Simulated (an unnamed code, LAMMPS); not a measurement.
# Squeezing and shearing glassy 77SiO2-6B2O3-8CaO-8MgO (mol %) (142 atoms): runs compared

How stiff is glassy 77SiO2-6B2O3-8CaO-8MgO (mol %) (142 atoms), and how do its levels respond to strain?

Computed with the unnamed code: Kohn-Sham DFT, PBE, PAW (set soft_2), plane waves.

### 1. The cell as built

The cell holds 142 atoms: 37 Si, 6 B, 4 Ca, 4 Mg and 91 O. Cell: a = 12.114 Å, b = 12.114 Å, c = 12.114 Å, α = 90.0°, β = 90.0°, γ = 90.0°. 142 atoms (37 Si, 6 B, 4 Ca, 4 Mg, 91 O) placed at random at 2.31 g/cm³, melted at 3000 K for 20 ps at fixed volume with the Buckingham and Coulomb pair potential of Guillot and Sator (Geochim. Cosmochim. Acta 71, 1249 (2007)) with the boron terms of Wang et al. (J. Non-Cryst. Solids 498, 294 (2018)). Quenched from 3000 K to 300 K at 1000 K/ps and fixed volume, held 10 ps at zero pressure.

Limits known from the start: The quench rate of 1000 K/ps far exceeds what a furnace or splat quench reaches, so expect more defects and frozen-in strain than in a real sample. The starting topology of bonds comes from the classical model, and needn't be the one that DFT or experiment would give. The Brillouin zone is sampled at Γ only.

### 2. The reference run

The reference is a single point at the end of the relaxation.

Every strained cell starts from the geometry of this run, and its atoms are relaxed with the cell held.

Its input, with most atom lines left out:

```yaml
crystal:
  lattice:
    - [12.44743, -0.23839, -0.08467]
    - [-0.23839, 12.089, -0.08849]
    - [-0.08467, -0.08849, 12.66728]
  atoms:
    - { symbol: Si, position: [0.32344, 0.1654, 0.42559] }
    - { symbol: Si, position: [0.22855, 0.33265, 0.58875] }
    - { symbol: Si, position: [0.9419, 0.48293, 0.36119] }
    - { symbol: Si, position: [0.00978, 0.37859, 0.05809] }
    - { symbol: Si, position: [0.66062, 0.26625, 0.18936] }
    - { symbol: Si, position: [0.76415, 0.61302, 0.04091] }
    - { symbol: Si, position: [0.06098, 0.0963, 0.84676] }
    [... atom lines 8 to 142 left out ...]
kpoints:
  mp_grid: { grid: [1, 1, 1] }
hamiltonian:
  xc: pbe
scf:
  occupations: { method: fixed }
output:
  forces: true
  stress: true
  populations: intrinsic
  dos:
    method: { smearing: { sigma: 0.15 } }
    de: 0.1
    projected: { site_lists: { B: [B], Ca: [Ca], Mg: [Mg], O: [O], Si: [Si] } }
  eigenvalues: true
  write_density: true
  write_potential: true
  volumetric_format: npy
```

| Quantity | Value |
| --- | --- |
| free energy per atom | -642.3248 eV/atom |
| r.m.s. force component | 0.0103 eV/Å |
| pressure | 0.02052 GPa |

Filled and empty levels are parted by 3.13 eV (at Γ alone); a semilocal functional tends to put such gaps too low. In a disordered cell it changes from sample to sample, and tail or defect levels can set it.

### 3. The runs

Each row is one run, on 4 threads of Intel Xeon Platinum 8488C (Sapphire Rapids), shared host. The free energy is the program's total, comparable only between runs with the same functional, potentials and atoms.

| run | atoms | outcome | ionic steps, all passes | free energy (eV) | time | host memory (GiB) |
| --- | --- | --- | --- | --- | --- | --- |
| Single point at the start | 142 | converged | - | -91196.539 | 14 s | 2.6 |
| Cell and atoms relaxed | 142 | converged | 52 | -91210.118 | 11 min | 2.9 |
| Single point at the relaxed geometry | 142 | converged | - | -91210.118 | 28 s | 3.1 |
| Volume -3 % | 142 | converged | 10 | -91209.873 | 3.1 min | 3.1 |
| Volume +3 % | 142 | converged | 10 | -91209.973 | 3.2 min | 3.2 |
| Volume -6 % | 142 | converged | 14 | -91209.189 | 4.4 min | 3.0 |
| Volume +6 % | 142 | converged | 26 | -91209.696 | 8.8 min | 3.3 |
| Volume -10 % | 142 | converged | 19 | -91207.577 | 5.9 min | 3.0 |
| Stretched by 1 % along x | 142 | converged | 7 | -91210.091 | 2.3 min | 3.1 |
| Compressed by 1 % along x | 142 | converged | 4 | -91210.058 | 86 s | 3.1 |
| Sheared by 2 % in xy | 142 | cut at the time limit | 6 | -91210.028 | 1.8 min | 3.1 |

In some runs the program notes that the exchange-correlation potential is rough where the density is thin and the SCF threshold is loose for the stress.

### 4. Pressure against volume

Atoms are relaxed at each volume, in the scaled cell.

```csv
volume change (%),volume (Å³/atom),energy change (meV/atom),pressure (GPa),largest move on relaxing (Å),bonds,gap (eV)
-10,12.075,17.89,4.44,0.65,211,3.43
-6,12.612,6.54,2.65,0.32,209,3.24
-3,13.015,1.73,1.30,0.17,209,3.17
+0,13.417,0.00,0.02,-,207,3.13
+3,13.820,1.02,-0.96,0.25,205,3.16
+6,14.222,2.97,-1.60,0.73,206,3.16
```

### 5. Uniaxial strain and shear

Stress (GPa, compression positive) less that of the relaxed cell, atoms relaxed:

| strain | xx | yy | zz | xy | energy change (meV/atom) |
| --- | --- | --- | --- | --- | --- |
| stretched by 1 % along x | -0.619 | -0.174 | 0.035 | 0.050 | 0.19 |
| compressed by 1 % along x | 1.032 | 0.268 | 0.284 | -0.018 | 0.42 |

### 6. Findings

The bulk modulus, from the slope of pressure against ln V over the three points nearest the relaxed volume, is 37.7 GPa; between neighbouring points the slope runs 41, 43, 42, 33 and 22 GPa from the smallest volume up, without a steady fall, so no pressure derivative is given. The count of bonds runs from 205 to 211 over the series, so at some points contacts cross the cutoffs. At -10 % and +6 % some atom moved by over 0.5 Å on relaxing, so those points may sit in another local minimum. The gap goes from 3.43 eV at the smallest volume to 3.16 eV at the largest, not monotonically (lowest 3.13, highest 3.43 eV), on the run's k-points. Stretch and compression disagree (xx stress changes of -0.62 and 1.03 GPa), so C11 is only a mean of unlike responses. In the Cartesian axes of the cell, finite differences give C11 = 82.5, C12 = 22.1 and C13 = 12.5 GPa.

**Limits.** Strains are finite and relaxations stop at the force tolerance of the input, which can leave moduli too stiff; they are those of a static cell at zero temperature. Volumes are changed with the cell's shape held, so in an anisotropic solid the modulus lies over the one under free hydrostatic load. The program notes that the SCF threshold of the relaxations is loose for the stress.

The DFT runs together took 43 min of wall time.

[Logs are printed without paths, hosts, clocks, repeated set-up lines and the standing remarks that a program may print on its own settings, such as how far it seeks lower states.]

[Hosts, paths, dates, database ids (printed as entryN), source tags and the programs' standing remarks are cut or masked in the printed files.]
